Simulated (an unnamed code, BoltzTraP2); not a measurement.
# NaCoO2: band edges, effective masses and transport

How do electrons and holes move in NaCoO2? Find the band edges, their curvature and the transport coefficients against doping.

Program: the unnamed code. Level of theory: DFT PBEsol, scalar-relativistic, plane waves, PAW. Results are calculated unless marked as measured.

### 1. The structure

The structure is trigonal, space group P-3m1 (No. 164). The conventional cell has a = 3.010 Å, b = 3.010 Å, c = 5.508 Å, α = 90.00°, β = 90.00°, γ = 120.00°. Nearest to Na lie 6 O at 2.41 Å. Nearest to Co lie 6 O at 2.05 Å. O has 3 Co at 2.05 Å and 3 Na at 2.41 Å nearest. Farther neighbours and most contacts between anions are not listed.

### 2. A first look on a coarse mesh

A cheap first run: it tells metal from semiconductor and sets the mesh and the occupations of what follows.

input.yaml reads:

```yaml
crystal:
  lattice:
    - [3.009727, 0.0, 0.0]
    - [-1.504864, 2.6065, 0.0]
    - [0.0, 0.0, 5.508271]
  atoms:
    - { symbol: Na, position: [0.0, 0.0, 0.5] }
    - { symbol: Co, position: [0.0, 0.0, 0.0] }
    - { symbol: O, position: [0.333333, 0.666667, 0.197512] }
    - { symbol: O, position: [0.666667, 0.333333, 0.802488] }
kpoints:
  mp_grid: { grid: [9, 9, 4] }
hamiltonian:
  xc: pbesol
scf:
  occupations: { method: gaussian, width: 0.1 }
output:
  forces: true
  stress: true
  eigenvalues: true
```

Started as:

```
$ dft run input.yaml --threads 2 --pin off --max-ram 5120MiB --backend cpu --events-out ev --progress --plain --runs-dir out
```

Numbers of over 12 decimals in the logs are rounded to 6 here.

The log of the run:

```text
Warning: the atoms were moved onto the symmetric positions of the space group found under crystal.symmetry.tolerance 1.0e-5 (fractional; no operation is sought that the atoms, as they stand in a round, miss by more than twice it, and no atom is moved by as much as it), and the run uses the moved positions. Before a round's move an operation carried an atom to 3.01e-6 Å from where it should land, the largest such dist [...]
Engine: dft, x86_64-unknown-linux-gnu
Pseudopotentials: kind: paw
Pseudopotential: Na, paw, valence charge 9, recommended cutoff 420 eV (normal), Na.paw
Pseudopotential: Co, paw, valence charge 17, recommended cutoff 420 eV (normal), Co.paw
Pseudopotential: O, paw, valence charge 6, recommended cutoff 420 eV (normal), O.paw
Functional definition: PBEsol
  exchange = pbesol_x
  correlation = pbesol_c
Crystal: 4 atoms, lattice volume = 43.212 Å³
Basis set: ecut = 420 eV, 823 PW (Γ), exchange–correlation on 48×48×80 points (8 copies of the dense FFT grid, shifted against one another)
Bands: 23, of which v1, the nominal top of the filled ones, is band 19 counted from 1 (18 counted from 0)
Symmetry: 12 space group operations
Space group: P-3m1 (ITA 164), of the structure as read, at distance tolerance 3.5e-5 Å
k-points: 43 of 324
Non-local potential: Na, projectors of the file, l = 0: 3, l = 1: 2, l = 2: 1
Non-local potential: Co, projectors of the file, l = 0: 3, l = 1: 2, l = 2: 3, l = 3: 1
Non-local potential: O, projectors of the file, l = 0: 2, l = 1: 2, l = 2: 1
PAW form: soft (Blöchl's): semilocal exchange-correlation on the pseudo side does not see the compensation charge
PAW frozen core: Na, regenerated for the run's functional, and the local potential with it (the file was generated under x = pbe(κ = 0.804, μ = 0.219515), c = pbe(β = 0.066725))
PAW frozen core: Co, regenerated for the run's functional, and the local potential with it (the file was generated under x = pbe(κ = 0.804, μ = 0.219515), c = pbe(β = 0.066725))
PAW frozen core: O, regenerated for the run's functional, and the local potential with it (the file was generated under x = pbe(κ = 0.804, μ = 0.219515), c = pbe(β = 0.066725))
PAW one-centre angular grid: Na, 110 points (default); XC on 64 Gauss nodes
PAW one-centre angular grid: Co, 590 points (default); XC on 64 Gauss nodes
PAW one-centre angular grid: O, 110 points (default); XC on 64 Gauss nodes
Initial density: superposition of atomic densities (neutral atoms: chi_scale 0, normalization atom), corrected by the library's trained network
Initial wavefunctions: pseudopotential atomic-orbital guess
Functional: x = pbesol(κ = 0.804, μ = 0.123457), c = pbesol(β = 0.046)
SCF iter   1: F=—  HF=-7690.166020 eV  |F-HF|=—  |Δ(HF+E_count)|=         —  Δρ=1.61e-2  dr2=8.80e-2  ethr=1.77e-3  ⟨swp⟩=5.4  Hψ=3608  notcnv=0
preconditioner: auto → Resta (q_TF=auto, 2.670 Å⁻¹)  ε∞=5.9  [insulator: Δε(μ)=0.728 eV  Ē_g=13.564 eV  σ=0.100 eV  W_gap=1.00  n_scr=22 (ndim 8)  ℏωp=29.9 eV  f_vac=0.094  D(μ)=0.00/eV (n_scr^D=0)  ε∞_Penn≈5.9]
SCF iter   2: F=—  HF=-7690.149170 eV  |F-HF|=—  |Δ(HF+E_count)|=   1.68e-2  Δρ=1.31e-2  dr2=5.48e-2  ethr=2.31e-4  ⟨swp⟩=2.0  Hψ=1923  notcnv=0
SCF iter   3: F=—  HF=-7690.146233 eV  |F-HF|=—  |Δ(HF+E_count)|=   2.94e-3  Δρ=7.49e-3  dr2=1.86e-2  ethr=1.44e-4  ⟨swp⟩=2.0  Hψ=1206  notcnv=0
SCF iter   4: F=—  HF=-7690.144115 eV  |F-HF|=—  |Δ(HF+E_count)|=   2.12e-3  Δρ=2.23e-3  dr2=1.88e-3  ethr=4.90e-5  ⟨swp⟩=1.0  Hψ=1238  notcnv=0
SCF iter   5: F=—  HF=-7690.143930 eV  |F-HF|=—  |Δ(HF+E_count)|=   1.85e-4  Δρ=1.15e-3  dr2=4.54e-4  ethr=4.94e-6  ⟨swp⟩=1.1  Hψ=1050  notcnv=0
SCF iter   6: F=—  HF=-7690.143905 eV  |F-HF|=—  |Δ(HF+E_count)|=   2.48e-5  Δρ=3.83e-4  dr2=4.76e-5  ethr=1.19e-6  ⟨swp⟩=2.5  Hψ=1382  notcnv=0
SCF iter   7: F=—  HF=-7690.143849 eV  |F-HF|=—  |Δ(HF+E_count)|=   5.61e-5  Δρ=1.07e-4  dr2=3.06e-6  ethr=1.25e-7  ⟨swp⟩=2.6  Hψ=1600  notcnv=0
SCF iter   8: F=—  HF=-7690.143849 eV  |F-HF|=—  |Δ(HF+E_count)|=   2.86e-8  Δρ=7.49e-5  dr2=1.97e-6  ethr=8.05e-9  ⟨swp⟩=1.0  Hψ=1015  notcnv=0
SCF iter   9: F=-7690.143849 eV  HF=-7690.143849 eV  |F-HF|=3.69e-8  |Δ(HF+E_count)|=   1.04e-7  Δρ=1.13e-5  dr2=5.55e-8  ethr=2.63e-10  ⟨swp⟩=3.9  Hψ=3959  notcnv=0
SCF 1 converged in 9 iterations: F = -7690.143849 eV  dr2 = 5.55e-8
  greatest PAW one-centre occupation: 1.000 electrons in one spin orbital (limit 2), on the Co atom at site 1 (counted from 0), in its partial waves of l = 1
SCF converged after 9 iterations
Free energy (F): -7690.143849 eV
Harris-Foulkes:  -7690.143849 eV  (|F-HF|=3.69e-8)
Internal energy: -7690.143849 eV  (E = F + TS)
E sigma→0 (E₀):  -7690.143849 eV
Fermi energy:    8.849856 eV
--- Per-component energies (eV) ---
  E_band       = -572.083538
  E_kinetic    = 911.519284
  E_local      = -5680.887937  (includes V_loc(G=0)·N_el)
  E_nonlocal   = 669.022063
  E_hartree    = 2277.044346
  E_xc         = -338.499674
  E_vxc        = -436.722971  (∫ρ·V_xc dr)
  E_paw        = -2036.255312  (= ΣΔE_a)
  E_vpaw       = -589.115764  (= ΣTr[D̂ρ^β])
  E_aug_tail   = 0.005056  (compensation charges beyond the density's cutoff)
  E_ewald      = -3492.405364
  E_core_change = 0.313689  (= ΣΔE_core)
  E_smearing   = -0.000000  (= −TS)
  E_closure    = -0.000000  (closes the sum)
  Σ components = -7690.143849   (vs F -7690.143849, Δ=0.00e0)
--- Forces (eV/Å), atoms counted from 1 ---
  atom   1  Na     0.00000000     0.00000000     0.00000000
  atom   2  Co     0.00000000     0.00000000     0.00000000
  atom   3  O     -0.00000000    -0.00000000    -1.84330302
  atom   4  O      0.00000000     0.00000000     1.84330302
  max |Σ_I F_I| component: 2.22e-16 eV/Å
--- Stress (GPa, compression-positive) ---
      -21.761907      -0.000000      -0.000000
       -0.000000     -21.761907      -0.000000
       -0.000000      -0.000000     -19.018605
  P = ⅓ Tr σ = -20.8475 GPa (-208.475 kbar)
--- Band table (eV; the first three rows and the last of 43) ---
  k-point 0: bands = [... 15 lower, 6.7554, 7.6530, 7.6530, 8.1445, 10.0381, 10.0381, 11.6359, 15.9123]
  k-point 1: bands = [... 15 lower, 6.7322, 7.6539, 7.6539, 8.2368, 10.0562, 10.0562, 12.3264, 15.2933]
  k-point 2: bands = [... 15 lower, 6.7086, 7.6547, 7.6547, 8.2938, 10.0736, 10.0736, 13.5265, 14.1622]
  k-point 42: bands = [... 15 lower, 5.0200, 7.8710, 8.3411, 8.3411, 9.6456, 9.6456, 17.2264, 17.2264]
```

Elapsed: 2.1 s, on 2 threads of Intel Xeon Platinum 8488C (Sapphire Rapids), shared host; peak memory 0.4 GiB.

The column dr2 measures how far the density is from self-consistency, as an energy; F and HF (Harris–Foulkes) agree once it is small.

This run has no spin polarisation, although Co can carry a moment.

Numbers from this step:

| Property | Result |
| --- | --- |
| free energy | -7690.1438 eV |
| pressure | -20.85 GPa |
| energy per atom | -1922.5360 eV |
| volume per atom | 10.80 Å³ |
| VBM k | 0.1111, 0.1111, -0.5 |
| CBM k | 0, 0.2222, 0.25 |
| gap on the ground-state mesh | 0.7307 eV |
| direct gap on the ground-state mesh | 0.7514 eV |

Force by atom:

```csv
atom,x (eV/Å),y (eV/Å),z (eV/Å),size
Na1,0.00,0.00,0.00,0.00
Co2,0.00,0.00,0.00,0.00
O3,0.00,0.00,-1.84,1.84
O4,0.00,0.00,1.84,1.84
```

The cell starts stretched (-20.8 GPa), and the mesh shows a gap of 0.73 eV.

### 3. Rough relaxation

The start is far from rest, so a rough relaxation on the coarse mesh comes first.

input.yaml: that of step 2 with these lines changed.

```diff
@@ -20 +20,6 @@
   eigenvalues: true
+relax:
+  adjacent_minimum: "off"
+  f_tol: 0.05
+  max_steps: 80
+  cell: { stress_tol: 0.5 }
```

The log of the run:

```text
[...]
Crystal: 4 atoms, lattice volume = 43.212 Å³
Basis set: ecut = 420 eV, 823 PW (Γ), exchange–correlation on 48×48×80 points (8 copies of the dense FFT grid, shifted against one another)
Bands: 23, of which v1, the nominal top of the filled ones, is band 19 counted from 1 (18 counted from 0)
Symmetry: 12 space group operations
[...]
k-points: 43 of 324
[...]
SCF iter   1: F=—  HF=-7690.166020 eV  |F-HF|=—  |Δ(HF+E_count)|=         —  Δρ=1.61e-2  dr2=8.80e-2  ethr=1.77e-3  ⟨swp⟩=5.4  Hψ=3608  notcnv=0
[...]
SCF iter   9: F=-7690.143849 eV  HF=-7690.143849 eV  |F-HF|=3.69e-8  |Δ(HF+E_count)|=   1.04e-7  Δρ=1.12e-5  dr2=5.55e-8  ethr=2.63e-10  ⟨swp⟩=3.9  Hψ=3970  notcnv=0
SCF 1 converged in 9 iterations: F = -7690.143849 eV  dr2 = 5.55e-8
[...]
relax step   1: F+E_penalty+E_count = -7690.14384886 eV  Δ(F+E_penalty+E_count) = +0.000e0 eV  max|allowed force component| = 1.843e0 eV/Å  Δτ_max = 0.0000 Å  P = -20.847 GPa  Ω = 43.212 Å³  (9 SCF iters, dr2 threshold 1.00e-7 eV, accepted)
Crystal: 4 atoms, lattice volume = 40.398 Å³
Basis set: ecut = 420 eV, 799 PW (Γ), exchange–correlation on 48×48×80 points (8 copies of the dense FFT grid, shifted against one another)
[...]
iter 1 solved again at ethr=7.86e-5 eV; its pass at ethr=3.10e-3 eV (dr2=2.99e-2 eV) is discarded
[...]
SCF iter   7: F=-7690.569367 eV  HF=-7690.569367 eV  |F-HF|=1.06e-8  |Δ(HF+E_count)|=   5.89e-7  Δρ=1.92e-5  dr2=5.10e-8  ethr=1.05e-9  ⟨swp⟩=5.1  Hψ=4021  notcnv=0
SCF 2 converged in 7 iterations: F = -7690.569367 eV  dr2 = 5.10e-8
relax step   2: F+E_penalty+E_count = -7690.56936676 eV  Δ(F+E_penalty+E_count) = -4.255e-1 eV  max|allowed force component| = 9.982e-1 eV/Å  Δτ_max = 0.0400 Å  P = -11.954 GPa  Ω = 40.398 Å³  energy of the carried Pulay correction = +1.147e-2 eV  (7 SCF iters, dr2 threshold 4.00e-7 eV, accepted)
Crystal: 4 atoms, lattice volume = 37.134 Å³
Basis set: ecut = 420 eV, 725 PW (Γ), exchange–correlation on 48×48×80 points (8 copies of the dense FFT grid, shifted against one another)
[...]
SCF iter   7: F=-7690.695578 eV  HF=-7690.695578 eV  |F-HF|=6.13e-8  |Δ(HF+E_count)|=   3.01e-7  Δρ=2.57e-5  dr2=9.42e-8  ethr=1.05e-9  ⟨swp⟩=3.2  Hψ=4119  notcnv=0
SCF 3 converged in 7 iterations: F = -7690.695578 eV  dr2 = 9.42e-8
relax step   3: F+E_penalty+E_count = -7690.69557766 eV  Δ(F+E_penalty+E_count) = -1.262e-1 eV  max|allowed force component| = 4.622e-1 eV/Å  Δτ_max = 0.0450 Å  P = +5.188 GPa  Ω = 37.134 Å³  energy of the carried Pulay correction = +2.579e-2 eV  (7 SCF iters, dr2 threshold 4.00e-7 eV, accepted)
[...]
relax step   4: F+E_penalty+E_count = -7690.71167667 eV  Δ(F+E_penalty+E_count) = -1.610e-2 eV  max|allowed force component| = 3.917e-2 eV/Å  Δτ_max = 0.0175 Å  P = -0.074 GPa  Ω = 37.841 Å³  energy of the carried Pulay correction = +2.259e-2 eV  (6 SCF iters, dr2 threshold 4.00e-7 eV, accepted)
[...]
relax step   5: F+E_penalty+E_count = -7690.71229532 eV  Δ(F+E_penalty+E_count) = -6.186e-4 eV  max|allowed force component| = 4.686e-3 eV/Å  Δτ_max = 0.0024 Å  P = +0.089 GPa  Ω = 37.855 Å³  energy of the carried Pulay correction = +2.253e-2 eV  (5 SCF iters, dr2 threshold 4.00e-7 eV, accepted)
[...]
relax step   6: F+E_penalty+E_count = -7690.70009437 eV  Δ(F+E_penalty+E_count) = +1.220e-2 eV  max|allowed force component| = 3.490e-3 eV/Å  Δτ_max = 0.0000 Å  P = -0.454 GPa  Ω = 37.855 Å³  stress off target by 5.39e-1 GPa  SCF on the basis re-selected at this cell (its energy is not comparable with the rows above)  (6 SCF iters)
[...]
relax step   7: F+E_penalty+E_count = -7690.70082382 eV  Δ(F+E_penalty+E_count) = -7.294e-4 eV  max|allowed force component| = 5.995e-3 eV/Å  Δτ_max = 0.0016 Å  P = +0.036 GPa  Ω = 37.734 Å³  energy of the carried Pulay correction = +5.720e-4 eV  (4 SCF iters, dr2 threshold 4.00e-7 eV, accepted)
[...]
SCF iter   5: F=-7690.700112 eV  HF=-7690.700112 eV  |F-HF|=8.37e-11  |Δ(HF+E_count)|=   1.44e-8  Δρ=1.15e-6  dr2=1.55e-10  ethr=1.05e-11  ⟨swp⟩=4.0  Hψ=4138  notcnv=0
SCF 8 converged in 5 iterations: F = -7690.700112 eV  dr2 = 1.55e-10
relax step   8: F+E_penalty+E_count = -7690.70011182 eV  Δ(F+E_penalty+E_count) = +7.120e-4 eV  max|allowed force component| = 5.663e-3 eV/Å  Δτ_max = 0.0000 Å  P = +0.018 GPa  Ω = 37.734 Å³  stress off target by 2.86e-2 GPa  SCF on the basis re-selected at this cell (its energy is not comparable with the rows above)  (5 SCF iters)
[...]
SCF converged after 5 iterations
Free energy (F): -7690.700112 eV
[...]
Internal energy: -7690.700112 eV  (E = F + TS)
E sigma→0 (E₀):  -7690.700112 eV
Fermi energy:    11.415789 eV
[...]
--- Forces (eV/Å), atoms counted from 1 ---
  atom   1  Na     0.00000000    -0.00000000     0.00000000
  atom   2  Co     0.00000000     0.00000000     0.00000000
  atom   3  O     -0.00000000    -0.00000000    -0.00566318
  atom   4  O      0.00000000     0.00000000     0.00566318
  max |Σ_I F_I| component: 1.85e-17 eV/Å
--- Stress (GPa, compression-positive) ---
        0.028594      -0.000000      -0.000000
        0.000000       0.028594      -0.000000
        0.000000      -0.000000      -0.002795
  P = ⅓ Tr σ = 0.0181 GPa (0.181 kbar)
--- Band table (eV; the first three rows and the last of 43) ---
  k-point 0: bands = [... 15 lower, 8.6901, 9.7462, 9.7462, 10.5509, 12.9857, 12.9857, 14.2589, 18.9123]
  k-point 1: bands = [... 15 lower, 8.6683, 9.7475, 9.7475, 10.7026, 13.0040, 13.0040, 14.9040, 18.5302]
  k-point 2: bands = [... 15 lower, 8.6476, 9.7489, 9.7489, 10.8013, 13.0225, 13.0225, 15.8100, 17.7598]
  k-point 42: bands = [... 15 lower, 6.6823, 9.9904, 10.6764, 10.6764, 12.4221, 12.4221, 19.4001, 19.4001]
--- Relaxed structure (6 steps of the walk, 6 accepted, 2 SCFs on fresh bases) ---
  F+E_penalty+E_count = -7690.70011182 eV   max|allowed force component| = 5.663e-3 eV/Å   (the final SCF, on the basis selected at the relaxed cell)
  cell:  # Å, volume = 37.7342 Å³
    - [2.859991, 2.7431339151589663e-7, 0]
    - [-1.429996, 2.476825, 0]
    - [0, 0, 5.326910]
  atoms:
    - { symbol: Na, position: [0, 0, 0.5] }
    - { symbol: Co, position: [0, 0, 0] }
    - { symbol: O, position: [0.333333, 0.666667, 0.185137] }
    - { symbol: O, position: [0.666667, 0.333333, 0.814863] }
```

Elapsed: 8.8 s, on 2 threads; peak memory 0.42 GiB.

The steps of the relaxation:

```csv
step,energy less that of the first step (eV),largest force component (eV/Å),pressure (GPa),volume (Å³)
1,0.0000,1.8433,-20.85,43.21
2,-0.4255,0.9982,-11.95,40.40
3,-0.5517,0.4622,5.19,37.13
4,-0.5678,0.0392,-0.07,37.84
5,-0.5684,0.0047,0.09,37.85
6*,-0.5562,0.0035,-0.45,37.85
7,-0.5570,0.0060,0.04,37.73
8*,-0.5563,0.0057,0.02,37.73
```

Relaxation steps marked * repeat the geometry before them on a plane-wave basis chosen anew for their cell, so energy and pressure can jump there.

The run keeps the 12 symmetry operations that it works with, so distortions that break them were not tested.

```csv
"conventional cell, symmetrised",before,after,change
a (Å),3.010,2.860,-5.0 %
b (Å),3.010,2.860,-5.0 %
c (Å),5.508,5.327,-3.3 %
volume (Å³/atom),10.80,9.43,-12.7 %
```

The atoms that moved most (Å, as changes of fractional coordinates times the final cell):

```csv
atom,dx,dy,dz,length
O3,0.000,0.000,-0.066,0.066
O4,0.000,0.000,0.066,0.066
```

Final coordinates:

```cif
data_structure
_symmetry_space_group_name_H-M 'P 1'
_symmetry_Int_Tables_number 1
_cell_length_a 2.8600
_cell_length_b 2.8600
_cell_length_c 5.3269
_cell_angle_alpha 90.000
_cell_angle_beta 90.000
_cell_angle_gamma 120.000
_cell_volume 37.73
loop_
_atom_site_label
_atom_site_type_symbol
_atom_site_fract_x
_atom_site_fract_y
_atom_site_fract_z
_atom_site_occupancy
Na1 Na 0.00000 0.00000 0.50000 1
Co2 Co 0.00000 0.00000 0.00000 1
O3 O 0.33333 0.66667 0.18514 1
O4 O 0.66667 0.33333 0.81486 1
```

Numbers from this step:

```yaml
free_energy: -7690.7001 eV
pressure: 0.01813 GPa
energy_per_atom: -1922.6750 eV
volume_per_atom: 9.434 Å³
gap_on_the_ground_state_mesh: 1.004 eV
direct_gap_on_the_ground_state_mesh: 1.052 eV
```

The relaxation ends with a largest force component of 0.0057 eV/Å and a pressure of 0.02 GPa.

(Continued in part 2 of 4.)

[Launcher and loader lines and one remark on files are left out of these logs.]

[Logs are printed without paths, hosts, clocks, repeated set-up lines and the standing remarks that a program may print on its own settings, such as how far it seeks lower states.]

[Hosts, paths, dates, database ids (printed as entryN), source tags and the programs' standing remarks are cut or masked in the printed files.]
